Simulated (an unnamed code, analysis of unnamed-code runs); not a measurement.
## The substitutional impurity F_O in LaVO4 (I4_1/amd) at charge 0

One charge state (0) of a substitutional impurity in LaVO4 (I4_1/amd), run in a cell of 48 host atoms with 1 O taken out and 1 F put in.

Method: plane-wave PAW DFT, PBEsol; relaxation and single points of a defect supercell, in the unnamed code.

## 1. The starting structure

The cell holds 48 atoms: 8 La, 8 V, 31 O and 1 F. Cell: a = 9.865 Å, b = 9.865 Å, c = 10.510 Å, α = 57.8°, β = 57.8°, γ = 64.4°. It derives from LaVO4 (space group I4_1/amd). Nearest the centre at fractional (0.620, 0.298, 0.702): F39 at 0.00 Å, V11 at 1.71 Å, La3 at 2.46 Å, La8 at 2.53 Å, O44 at 2.64 Å, O26 at 2.87 Å, O23 at 2.87 Å, O20 at 2.89 Å.

The host's dielectric constants go in as inputs: (3.93, 3.93, 4.89) for the electrons alone, (10.91, 10.91, 15.55) with the ions, from a response run on this crystal (DFPT, PBEsol) at that run's own cell.

The cell's shortest repeat is 9.9 Å.

Spin is on, and the cell's moment is fixed at 1 μB.

## 2. Relaxation, PBEsol

Each atom starts 0.05 Å or so off its site in a random direction: a symmetric start keeps its symmetry, and would miss off-centre moves and Jahn–Teller distortions. Forces are taken at the zone centre alone. The electron count is odd, so at least one spin is unpaired; this run locks the moment at 1 μB.

q0_M1.relax_smeared/input.yaml

```yaml
crystal:
  lattice:
    - [0.0, 7.43200125, 6.48783084]
    - [7.43200125, 0.0, 6.48783084]
    - [7.43200125, 7.43200125, 0.0]
  atoms:
    - { symbol: La, position: [0.0, 0.0, 0.0] }
    - { symbol: La, position: [0.25, 0.25, 0.25] }
    - { symbol: La, position: [0.5, 0.5, 0.5] }
    - { symbol: La, position: [0.75, 0.75, 0.75] }
    - { symbol: La, position: [0.125, 0.625, 0.875] }
    - { symbol: La, position: [0.375, 0.875, 0.125] }
    - { symbol: La, position: [0.625, 0.125, 0.375] }
    - { symbol: La, position: [0.875, 0.375, 0.625] }
    - { symbol: V, position: [0.125, 0.625, 0.375] }
    - { symbol: V, position: [0.375, 0.875, 0.625] }
    - { symbol: V, position: [0.625, 0.125, 0.875] }
    - { symbol: V, position: [0.875, 0.375, 0.125] }
    - { symbol: V, position: [0.0, 0.0, 0.5] }
    - { symbol: V, position: [0.25, 0.25, 0.75] }
    - { symbol: V, position: [0.5, 0.5, 0.0] }
    - { symbol: V, position: [0.75, 0.75, 0.25] }
    - { symbol: O, position: [0.00474903, 0.82726097, 0.67273903] }
    - { symbol: O, position: [0.25474903, 0.07726097, 0.92273903] }
    - { symbol: O, position: [0.50474903, 0.32726097, 0.17273903] }
    - { symbol: O, position: [0.75474903, 0.57726097, 0.42273903] }
    - { symbol: O, position: [0.12974903, 0.45226097, 0.37025097] }
    - { symbol: O, position: [0.37974903, 0.70226097, 0.62025097] }
    - { symbol: O, position: [0.62974903, 0.95226097, 0.87025097] }
    - { symbol: O, position: [0.87974903, 0.20226097, 0.12025097] }
    - { symbol: O, position: [0.20226097, 0.87974903, 0.79773903] }
    - { symbol: O, position: [0.45226097, 0.12974903, 0.04773903] }
    - { symbol: O, position: [0.70226097, 0.37974903, 0.29773903] }
    - { symbol: O, position: [0.95226097, 0.62974903, 0.54773903] }
    - { symbol: O, position: [0.07726097, 0.25474903, 0.74525097] }
    - { symbol: O, position: [0.32726097, 0.50474903, 0.99525097] }
    - { symbol: O, position: [0.57726097, 0.75474903, 0.24525097] }
    - { symbol: O, position: [0.82726097, 0.00474903, 0.49525097] }
    - { symbol: O, position: [0.24525097, 0.42273903, 0.75474903] }
    - { symbol: O, position: [0.49525097, 0.67273903, 0.00474903] }
    - { symbol: O, position: [0.74525097, 0.92273903, 0.25474903] }
    - { symbol: O, position: [0.99525097, 0.17273903, 0.50474903] }
    - { symbol: O, position: [0.12025097, 0.79773903, 0.20226097] }
    - { symbol: O, position: [0.37025097, 0.04773903, 0.45226097] }
    - { symbol: O, position: [0.62025097, 0.29773903, 0.70226097] }
    - { symbol: O, position: [0.87025097, 0.54773903, 0.95226097] }
    - { symbol: O, position: [0.04773903, 0.37025097, 0.12974903] }
    - { symbol: O, position: [0.29773903, 0.62025097, 0.37974903] }
    - { symbol: O, position: [0.54773903, 0.87025097, 0.62974903] }
    - { symbol: O, position: [0.79773903, 0.12025097, 0.87974903] }
    - { symbol: O, position: [0.17273903, 0.99525097, 0.32726097] }
    - { symbol: O, position: [0.42273903, 0.24525097, 0.57726097] }
    - { symbol: O, position: [0.67273903, 0.49525097, 0.82726097] }
    - { symbol: O, position: [0.92273903, 0.74525097, 0.07726097] }
  supercell: [1, 1, 1]
  defects: [{ substitution: { at: 38, symbol: F } }]
basis:
  ecutwfc: 420
  xc_grid: 2
hamiltonian:
  xc: pbesol
kpoints:
  mp_grid: { grid: [1, 1, 1] }
magnetization:
  spin_polarized: true
  initial_magnetization: 1
  spin_locking: { lock_magnetization: hard }
scf:
  occupations: { method: fermi_dirac, width: 0.01 }
  max_iter: 100
output:
  forces: true
  charged_corrections:
    epsilon: [3.93, 3.93, 4.89]
    static_epsilon: [10.91, 10.91, 15.55]
relax:
  f_tol: 0.01
  max_steps: 80
  random_displacement: { amplitude: 0.05, seed: 8158 }
checkpoint:
  write: "../q0_M1.relax_smeared.run"
  compress: false
  write_wavefunctions: true
  write_every: 100000
```

On the command line:

```sh
> dft run input.yaml --threads 4 --pin off --max-ram 7536MiB --backend cpu --events-out ev --progress --plain --runs-dir out
```

Numbers of over 12 decimals in the logs are rounded to 6 here.

Output:

```text
[... repeated set-up lines and file paths are left out, and long positions are rounded to six places ...]
Warning: where an SCF of this run starts from atoms to list the orders of its open shells, La (sites 0, 1, 2, 3, 4, 5, 6, 7, from 0) starts with 0.13 μB on its 4f shell, in the place of the 0.02 μB that the deck gives it: an open f shell starts with all that [...]
Engine: dft, aarch64-unknown-linux-gnu
Pseudopotentials: kind: paw
Pseudopotential: La, paw, valence charge 11, recommended cutoff 420 eV (normal), La.paw
Pseudopotential: V, paw, valence charge 13, recommended cutoff 420 eV (normal), V.paw
Pseudopotential: O, paw, valence charge 6, recommended cutoff 420 eV (normal), O.paw
Pseudopotential: F, paw, valence charge 7, recommended cutoff 420 eV (normal), F.paw
Functional definition: PBEsol
  exchange = pbesol_x
  correlation = pbesol_c
Crystal: 48 atoms, lattice volume = 716.706 Å³
Basis set: ecut = 420 eV, 14005 PW (Γ), exchange–correlation on 144×144×144 points (8 copies of the dense FFT grid, shifted against one another)
Bands: 241, of which v1, the nominal top of the filled ones, is band 193 counted from 1 (192 counted from 0)
Symmetry: 1 space group operations
k-points: 1
Non-local potential: La, projectors of the file, l = 0: 3, l = 1: 2, l = 2: 2, l = 3: 3
Non-local potential: V, projectors of the file, l = 0: 3, l = 1: 2, l = 2: 3, l = 3: 1
Non-local potential: O, projectors of the file, l = 0: 2, l = 1: 2, l = 2: 1
Non-local potential: F, projectors of the file, l = 0: 2, l = 1: 2, l = 2: 1
PAW form: soft (Blöchl's): semilocal exchange-correlation on the pseudo side does not see the compensation charge
PAW frozen core: La, regenerated for the run's functional, and the local potential with it (the file was generated under x = pbe(κ = 0.804, μ = 0.219515), c = pbe(β = 0.066725))
PAW frozen core: V, regenerated for the run's functional, and the local potential with it (the file was generated under x = pbe(κ = 0.804, μ = 0.219515), c = pbe(β = 0.066725))
PAW frozen core: O, regenerated for the run's functional, and the local potential with it (the file was generated under x = pbe(κ = 0.804, μ = 0.219515), c = pbe(β = 0.066725))
PAW frozen core: F, regenerated for the run's functional, and the local potential with it (the file was generated under x = pbe(κ = 0.804, μ = 0.219515), c = pbe(β = 0.066725))
PAW one-centre angular grid: La, 590 points (default); XC on 64 Gauss nodes
PAW one-centre angular grid: V, 590 points (default); XC on 64 Gauss nodes
PAW one-centre angular grid: O, 110 points (default); XC on 64 Gauss nodes
PAW one-centre angular grid: F, 110 points (default); XC on 64 Gauss nodes
Initial density: superposition of atomic densities (chi_scale 0.1, normalization cell, long waves kept (reshape's long-wave potential 0.16 eV rms))
Starting moments: Σ|m| = 1 μB on 48 of 48 sites
Initial wavefunctions: pseudopotential atomic-orbital guess
Functional: x = pbesol(κ = 0.804, μ = 0.123457), c = pbesol(β = 0.046)
SCF iter   1: F=—  HF=-90568.183388 eV  |F-HF|=—  |Δ(HF+E_count)|=         —  Δρ=5.98e-2 (↑5.98e-2 ↓5.70e-2)  dr2=1.62e2  dr2_m=1.55e-1  M=1.000 μB ∫|m|=1.168 μB  β_m=0.30  ethr=3.10e-3  ⟨swp⟩=4.0  Hψ=1580  notcnv=0
preconditioner: auto → Kerker (q_TF=auto, 2.460 Å⁻¹)  [metal: Δε(μ)=0.009 eV  Ē_g=9.254 eV  σ=0.010 eV  W_gap=0.21  n_scr=164 (ndim 8)  ℏωp=24.2 eV  f_vac=0.000  D(μ)=61.45/eV (n_scr^D=740)]
spin=Collinear: Kerker preconditioning applied to the charge; magnetization (m = ρ↑ − ρ↓) channel mixes plain (no charge-response kernel on spin).
SCF iter   2: F=—  HF=-90571.883383 eV  |F-HF|=—  |Δ(HF+E_count)|=    3.70e0  Δρ=2.64e-2 (↑2.64e-2 ↓2.15e-2)  dr2=2.77e1  dr2_m=2.93e-1  M=1.000 μB ∫|m|=1.041 μB  β_m=0.32  ethr=3.10e-3  ⟨swp⟩=5.0  Hψ=1107  notcnv=0  defer=63
SCF iter   3: F=—  HF=-90598.141684 eV  |F-HF|=—  |Δ(HF+E_count)|=    2.63e1  Δρ=1.72e-2 (↑1.72e-2 ↓1.51e-2)  dr2=1.25e1  dr2_m=1.59e-1  M=1.000 μB ∫|m|=1.087 μB  β_m=0.44  ethr=3.10e-3  ⟨swp⟩=4.0  Hψ=903  notcnv=0  defer=76
SCF iter   4: F=—  HF=-90619.129568 eV  |F-HF|=—  |Δ(HF+E_count)|=    2.10e1  Δρ=9.89e-3 (↑9.89e-3 ↓9.39e-3)  dr2=4.70e0  dr2_m=4.11e-2  M=1.000 μB ∫|m|=1.062 μB  β_m=0.64  ethr=3.10e-3  ⟨swp⟩=7.0  Hψ=868  notcnv=0  defer=87
SCF iter   5: F=—  HF=-90622.986074 eV  |F-HF|=—  |Δ(HF+E_count)|=    3.86e0  Δρ=4.68e-3 (↑4.68e-3 ↓3.79e-3)  dr2=6.16e-1  dr2_m=2.27e-2  M=1.000 μB ∫|m|=1.307 μB  β_m=0.69  ethr=1.22e-3  ⟨swp⟩=4.5  Hψ=946  notcnv=0  defer=88
SCF iter   6: F=—  HF=-90623.171354 eV  |F-HF|=—  |Δ(HF+E_count)|=   1.85e-1  Δρ=3.62e-3 (↑3.62e-3 ↓1.90e-3)  dr2=2.38e-1  dr2_m=1.67e-2  M=1.000 μB ∫|m|=1.355 μB  β_m=0.80  ethr=1.60e-4  ⟨swp⟩=6.0  Hψ=854  notcnv=0  defer=87
SCF iter   7: F=—  HF=-90623.300803 eV  |F-HF|=—  |Δ(HF+E_count)|=         —  Δρ=2.00e-3 (↑1.70e-3 ↓2.00e-3)  dr2=1.05e-1  dr2_m=1.24e-3  M=1.000 μB ∫|m|=1.338 μB  β_m=0.80  ethr=6.19e-5  ⟨swp⟩=10.0  Hψ=1197  notcnv=0  defer=84
Mixer restart at iter 7: flushing history
SCF iter   8: F=—  HF=-90623.309225 eV  |F-HF|=—  |Δ(HF+E_count)|=   8.42e-3  Δρ=2.06e-3 (↑2.06e-3 ↓1.42e-3)  dr2=7.25e-2  dr2_m=1.36e-3  M=1.000 μB ∫|m|=1.328 μB  β_m=0.65  ethr=2.73e-5  ⟨swp⟩=5.5  Hψ=1019  notcnv=0  defer=84
SCF iter   9: F=—  HF=-90623.328906 eV  |F-HF|=—  |Δ(HF+E_count)|=   1.97e-2  Δρ=4.88e-4 (↑4.37e-4 ↓4.88e-4)  dr2=7.67e-3  dr2_m=1.25e-4  M=1.000 μB ∫|m|=1.329 μB  β_m=0.67  ethr=1.88e-5  ⟨swp⟩=5.5  Hψ=907  notcnv=0  defer=84
SCF iter  10: F=—  HF=-90623.331296 eV  |F-HF|=—  |Δ(HF+E_count)|=   2.39e-3  Δρ=2.26e-4 (↑2.26e-4 ↓1.77e-4)  dr2=1.53e-3  dr2_m=4.76e-5  M=1.000 μB ∫|m|=1.326 μB  β_m=0.69  ethr=1.99e-6  ⟨swp⟩=3.5  Hψ=925  notcnv=0  defer=86
SCF iter  11: F=—  HF=-90623.332140 eV  |F-HF|=—  |Δ(HF+E_count)|=   8.44e-4  Δρ=9.96e-5 (↑9.96e-5 ↓7.63e-5)  dr2=3.18e-4  dr2_m=9.03e-6  M=1.000 μB ∫|m|=1.325 μB  β_m=0.74  ethr=3.98e-7  ⟨swp⟩=2.5  Hψ=863  notcnv=0  defer=86
SCF iter  12: F=—  HF=-90623.332363 eV  |F-HF|=—  |Δ(HF+E_count)|=   2.24e-4  Δρ=6.32e-5 (↑6.32e-5 ↓3.08e-5)  dr2=6.22e-5  dr2_m=3.89e-6  M=1.000 μB ∫|m|=1.325 μB  β_m=0.73  ethr=8.25e-8  ⟨swp⟩=2.0  Hψ=814  notcnv=0  defer=86
SCF iter  13: F=—  HF=-90623.332390 eV  |F-HF|=—  |Δ(HF+E_count)|=   2.72e-5  Δρ=2.24e-5 (↑2.24e-5 ↓1.88e-5)  dr2=9.32e-6  dr2_m=5.67e-7  M=1.000 μB ∫|m|=1.325 μB  β_m=0.78  ethr=1.62e-8  ⟨swp⟩=2.0  Hψ=856  notcnv=0  defer=86
SCF iter  14: F=—  HF=-90623.332396 eV  |F-HF|=—  |Δ(HF+E_count)|=   5.15e-6  Δρ=6.71e-6 (↑6.71e-6 ↓5.73e-6)  dr2=8.33e-7  dr2_m=5.09e-8  M=1.000 μB ∫|m|=1.325 μB  β_m=0.79  ethr=2.42e-9  ⟨swp⟩=2.5  Hψ=854  notcnv=0  defer=86
[...]
relax step   4: F+E_penalty+E_count = -90624.90170598 eV  Δ(F+E_penalty+E_count) = -2.093e-2 eV  max|allowed force component| = 1.589e-1 eV/Å  Δτ_max = 0.0628 Å  (10 SCF iters, dr2 threshold 3.64e-6 eV, accepted)
relax step   5: F+E_penalty+E_count = -90624.91206611 eV  Δ(F+E_penalty+E_count) = -1.036e-2 eV  max|allowed force component| = 7.714e-2 eV/Å  Δτ_max = 0.0178 Å  (11 SCF iters, dr2 threshold 1.58e-6 eV, accepted)
relax step   6: F+E_penalty+E_count = -90624.91369832 eV  Δ(F+E_penalty+E_count) = -1.632e-3 eV  max|allowed force component| = 1.872e-2 eV/Å  Δτ_max = 0.0096 Å  (10 SCF iters, dr2 threshold 1.40e-6 eV, accepted)
SCF iter   1: F=—  HF=-90624.914433 eV  |F-HF|=—  |Δ(HF+E_count)|=         —  Δρ=2.44e-4 (↑2.44e-4 ↓1.64e-4)  dr2=5.34e-4  dr2_m=9.57e-5  M=1.000 μB ∫|m|=1.310 μB  β_m=0.65  ethr=1.49e-6  ⟨swp⟩=4.5  Hψ=1193  notcnv=0  defer=74
SCF iter   2: F=—  HF=-90624.913785 eV  |F-HF|=—  |Δ(HF+E_count)|=   6.48e-4  Δρ=7.02e-5 (↑7.02e-5 ↓6.67e-5)  dr2=6.86e-5  dr2_m=3.72e-6  M=1.000 μB ∫|m|=1.310 μB  β_m=0.54  ethr=1.39e-7  ⟨swp⟩=2.0  Hψ=953  notcnv=0  defer=74
SCF iter   3: F=—  HF=-90624.913796 eV  |F-HF|=—  |Δ(HF+E_count)|=   1.06e-5  Δρ=2.87e-5 (↑2.87e-5 ↓2.51e-5)  dr2=1.61e-5  dr2_m=4.08e-7  M=1.000 μB ∫|m|=1.309 μB  β_m=0.68  ethr=1.78e-8  ⟨swp⟩=2.0  Hψ=849  notcnv=0  defer=74
SCF iter   4: F=—  HF=-90624.913807 eV  |F-HF|=—  |Δ(HF+E_count)|=   1.07e-5  Δρ=1.70e-5 (↑1.70e-5 ↓8.94e-6)  dr2=5.72e-6  dr2_m=3.92e-7  M=1.000 μB ∫|m|=1.309 μB  β_m=0.84  ethr=4.19e-9  ⟨swp⟩=2.0  Hψ=858  notcnv=0  defer=74
SCF iter   5: F=—  HF=-90624.913809 eV  |F-HF|=—  |Δ(HF+E_count)|=   2.27e-6  Δρ=5.46e-6 (↑5.46e-6 ↓3.70e-6)  dr2=1.23e-6  dr2_m=1.14e-8  M=1.000 μB ∫|m|=1.310 μB  β_m=0.89  ethr=1.49e-9  ⟨swp⟩=2.5  Hψ=861  notcnv=0  defer=74
SCF iter   6: F=—  HF=-90624.913808 eV  |F-HF|=—  |Δ(HF+E_count)|=   5.02e-7  Δρ=9.01e-6 (↑9.01e-6 ↓1.98e-6)  dr2=4.60e-7  dr2_m=1.48e-7  M=1.000 μB ∫|m|=1.310 μB  β_m=0.90  ethr=3.20e-10  ⟨swp⟩=3.0  Hψ=993  notcnv=0  defer=74
SCF iter   7: F=—  HF=-90624.913809 eV  |F-HF|=—  |Δ(HF+E_count)|=   3.24e-7  Δρ=5.05e-6 (↑5.05e-6 ↓1.19e-6)  dr2=1.92e-7  dr2_m=4.27e-8  M=1.000 μB ∫|m|=1.310 μB  β_m=0.95  ethr=1.19e-10  ⟨swp⟩=2.0  Hψ=849  notcnv=0  defer=74
SCF iter   8: F=—  HF=-90624.913809 eV  |F-HF|=—  |Δ(HF+E_count)|=   1.17e-7  Δρ=1.68e-6 (↑1.68e-6 ↓5.47e-7)  dr2=3.28e-8  dr2_m=3.82e-9  M=1.000 μB ∫|m|=1.309 μB  β_m=0.88  ethr=4.99e-11  ⟨swp⟩=2.5  Hψ=855  notcnv=0  defer=74
SCF iter   9: F=—  HF=-90624.913809 eV  |F-HF|=—  |Δ(HF+E_count)|=   1.49e-8  Δρ=5.44e-7 (↑5.44e-7 ↓1.67e-7)  dr2=4.78e-9  dr2_m=3.43e-10  M=1.000 μB ∫|m|=1.309 μB  β_m=0.91  ethr=8.52e-12  ⟨swp⟩=2.5  Hψ=861  notcnv=0  defer=74
iter 10 did not close the SCF: its close was put off for a magnetic moment that had not settled (scf_convergence_deferred on its scf_iter line)
SCF iter  10: F=-90624.913809 eV  HF=-90624.913809 eV  |F-HF|=3.41e-8  |Δ(HF+E_count)|=   4.82e-9  Δρ=1.44e-6 (↑1.44e-6 ↓3.10e-7)  dr2=3.68e-8  dr2_m=2.39e-9  M=1.000 μB ∫|m|=1.309 μB  β_m=0.96  ethr=1.24e-12  ⟨swp⟩=1.0  Hψ=1345  notcnv=0
SCF iter  11: F=-90624.913809 eV  HF=-90624.913809 eV  |F-HF|=8.59e-10  |Δ(HF+E_count)|=   1.86e-9  Δρ=2.35e-7 (↑2.35e-7 ↓5.55e-8)  dr2=9.41e-10  dr2_m=6.39e-11  M=1.000 μB ∫|m|=1.309 μB  ethr=1.24e-12  ⟨swp⟩=1.0  Hψ=1324  notcnv=0
SCF 7 converged in 11 iterations: F = -90624.913809 eV  dr2 = 9.41e-10
relax step   7: F+E_penalty+E_count = -90624.91380875 eV  Δ(F+E_penalty+E_count) = -1.104e-4 eV  max|allowed force component| = 6.492e-3 eV/Å  Δτ_max = 0.0033 Å  (11 SCF iters, accepted)
NSCF: frozen V_eff on 1 k-points
the band table was solved once a step of the walk had ended and its energy, with any forces and stress, was formed, with the checks that follow a solve (2245 applications of the Hamiltonian). They found nothing against the state; [...]
SCF converged after 11 iterations
Stability checked in part: among states of this total moment the steps that led to this state did not find it unstable. No probe was made; neither looks for a lower state of another moment (fixed_total_moment; see scf.lower_state_search)
Magnetization: 1.0000 μB (193.0000 up, 192.0000 down)
Absolute magnetization: 1.3119 μB (∫|ρ↑−ρ↓|, with the PAW one-centre terms)
Spin contamination: 0.0044 ħ² per cell (⟨S²⟩ above its minimum at these occupations)
Per-site moments (μB) at R_I (Å): [(0.00294761, 1.005364), (0.00459189, 1.010721), (0.00272519, 0.983569), [... 45 left out ...]
Free energy (F): -90624.913809 eV
Harris-Foulkes:  -90624.913809 eV  (|F-HF|=8.59e-10)
Internal energy: -90624.913809 eV  (E = F + TS)
E sigma→0 (E₀):  -90624.913809 eV
Fermi energy:    9.003184 (↑ 9.052303, ↓ 7.516264) eV
--- Per-component energies (eV) ---
  E_band       = -2991.711221
  E_kinetic    = 9843.495389
  E_local      = -29446.046733  (includes V_loc(G=0)·N_el)
  E_nonlocal   = 1961.654310
  E_hartree    = 11691.532922
  E_xc         = -4477.045696
  E_vxc        = -5491.224098  (∫ρ·V_xc dr)
  E_paw        = -56218.448422  (= ΣΔE_a)
  E_vpaw       = -3242.736369  (= ΣTr[D̂ρ^β])
  E_aug_tail   = 0.080366  (compensation charges beyond the density's cutoff)
  E_ewald      = -23983.825821
  E_core_change = 3.689876  (= ΣΔE_core)
  E_smearing   = -0.000000  (= −TS)
  E_closure    = 0.000000  (closes the sum)
  Σ components = -90624.913809   (vs F -90624.913809, Δ=0.00e0)
--- Forces (eV/Å), atoms counted from 1 ---
  atom   1  La     0.00134088    -0.00318624    -0.00008852
  atom   2  La    -0.00364862     0.00159389     0.00045856
  atom   3  La     0.00078522    -0.00014291    -0.00234868
  [... 4 atoms left out ...]
  atom   8  La    -0.00117380    -0.00209737    -0.00490542
  [... 2 atoms left out ...]
  atom  11  V      0.00082304     0.00483225     0.00215834
  [... 8 atoms left out ...]
  atom  20  O      0.00013619     0.00122962     0.00220942
  [... 2 atoms left out ...]
  atom  23  O     -0.00490964    -0.00164641    -0.00568772
  [... 2 atoms left out ...]
  atom  26  O      0.00602938    -0.00118755    -0.00624263
  [... 9 atoms left out ...]
  atom  36  O      0.00010161     0.00032679     0.00116121
  [... 2 atoms left out ...]
  atom  39  F     -0.00026252    -0.00184540     0.00324928
  [... 4 atoms left out ...]
  atom  44  O     -0.00085875     0.00417359     0.00401960
  [... 2 atoms left out ...]
  atom  47  O      0.00213622     0.00061327     0.00054870
  [... 1 atom left out ...]
  max |Σ_I F_I| component: 1.38e-5 eV/Å
--- Band table (eV) ---
  k-point 0 ↑: bands = ["-57.4157", "-57.2331", "-57.1301", "-57.1033", [... 233 left out ...] "11.5705", "11.5740", "11.5828", "11.5911"]
  k-point 0 ↓: bands = ["-57.1595", "-57.0552", "-57.0327", "-56.9965", [... 233 left out ...] "11.5781", "11.5849", "11.5891", "11.5983"]
--- Relaxed structure (7 steps of the walk, 7 accepted, 0 SCFs on fresh bases) ---
  F+E_penalty+E_count = -90624.91380875 eV   max|allowed force component| = 6.492e-3 eV/Å
  atoms:
    - { symbol: La, position: [0.000982, -5.055474016063397e-5, -5.061841786161065e-5] }
    - { symbol: La, position: [0.248380, 0.248571, 0.252110] }
    - { symbol: La, position: [0.495420, 0.507947, 0.491962] }
    [... 4 atoms left out ...]
    - { symbol: La, position: [0.882065, 0.377656, 0.622381] }
    [... 2 atoms left out ...]
    - { symbol: V, position: [0.626348, 0.114392, 0.885611] }
    [... 8 atoms left out ...]
    - { symbol: O, position: [0.751902, 0.574216, 0.425705] }
    [... 2 atoms left out ...]
    - { symbol: O, position: [0.628828, 0.945208, 0.878040] }
    [... 2 atoms left out ...]
    - { symbol: O, position: [0.452041, 0.122009, 0.054758] }
    [... 9 atoms left out ...]
    - { symbol: O, position: [0.990884, 0.174116, 0.507669] }
    [... 2 atoms left out ...]
    - { symbol: F, position: [0.617952, 0.300405, 0.699599] }
    [... 4 atoms left out ...]
    - { symbol: O, position: [0.799412, 0.122078, 0.877978] }
    [... 2 atoms left out ...]
    - { symbol: O, position: [0.672641, 0.492356, 0.825875] }
    [... 1 atom left out ...]
```

Wall time 90 s (4 threads of Arm Neoverse V2, shared host); peak memory 1.5 GiB.

The steps of the relaxation:

| step | energy less that of the first step (eV) | largest force component (eV/Å) |
| --- | --- | --- |
| 1 | 0.0000 | 4.7268 |
| 2 | -1.0809 | 1.8230 |
| 3 | -1.5484 | 0.2413 |
| 4 | -1.5693 | 0.1589 |
| 5 | -1.5797 | 0.0771 |
| 6 | -1.5813 | 0.0187 |
| 7 | -1.5814 | 0.0065 |

The atoms that moved most (Å, from the sites as typed, ahead of the random displacement, the mean shift of all atoms taken out):

| atom | dx | dy | dz | length |
| --- | --- | --- | --- | --- |
| V11 | 0.000 | 0.086 | -0.054 | 0.102 |
| La3 | 0.000 | -0.096 | 0.028 | 0.100 |
| La8 | 0.000 | 0.031 | 0.069 | 0.076 |
| O23 | 0.006 | 0.049 | -0.045 | 0.067 |
| O26 | -0.005 | 0.048 | -0.045 | 0.066 |
| F39 | 0.000 | -0.039 | 0.009 | 0.040 |
| O46 | 0.008 | 0.016 | 0.036 | 0.040 |
| O33 | -0.008 | 0.016 | 0.035 | 0.040 |

The largest force component ends at 0.0065 eV/Å, within the tolerance of 0.01 eV/Å. The energy fell by 1.58 eV, counted from the randomly displaced start.

Neighbours of F39 at the end:

| atom | distance (Å) |
| --- | --- |
| V11 | 1.848 |
| La3 | 2.515 |
| La8 | 2.614 |
| O44 | 2.674 |
| O20 | 2.843 |
| O26 | 2.949 |
| O23 | 2.949 |
| O33 | 3.122 |
| O46 | 3.122 |
| O47 | 3.156 |
| O36 | 3.156 |

[end of part 1 of 2]

[Logs are printed without paths, hosts, clocks, repeated set-up lines and the standing remarks that a program may print on its own settings, such as how far it seeks lower states.]

[Hosts, paths, dates, database ids (printed as entryN), source tags and the programs' standing remarks are cut or masked in the printed files.]

[A defect's name tells the site on which it was built; relaxed atoms can leave that site.]

[For some hosts the program warned that the k-mesh of the response run may be too coarse for force constants and the static dielectric constant; such warnings are not shown here.]
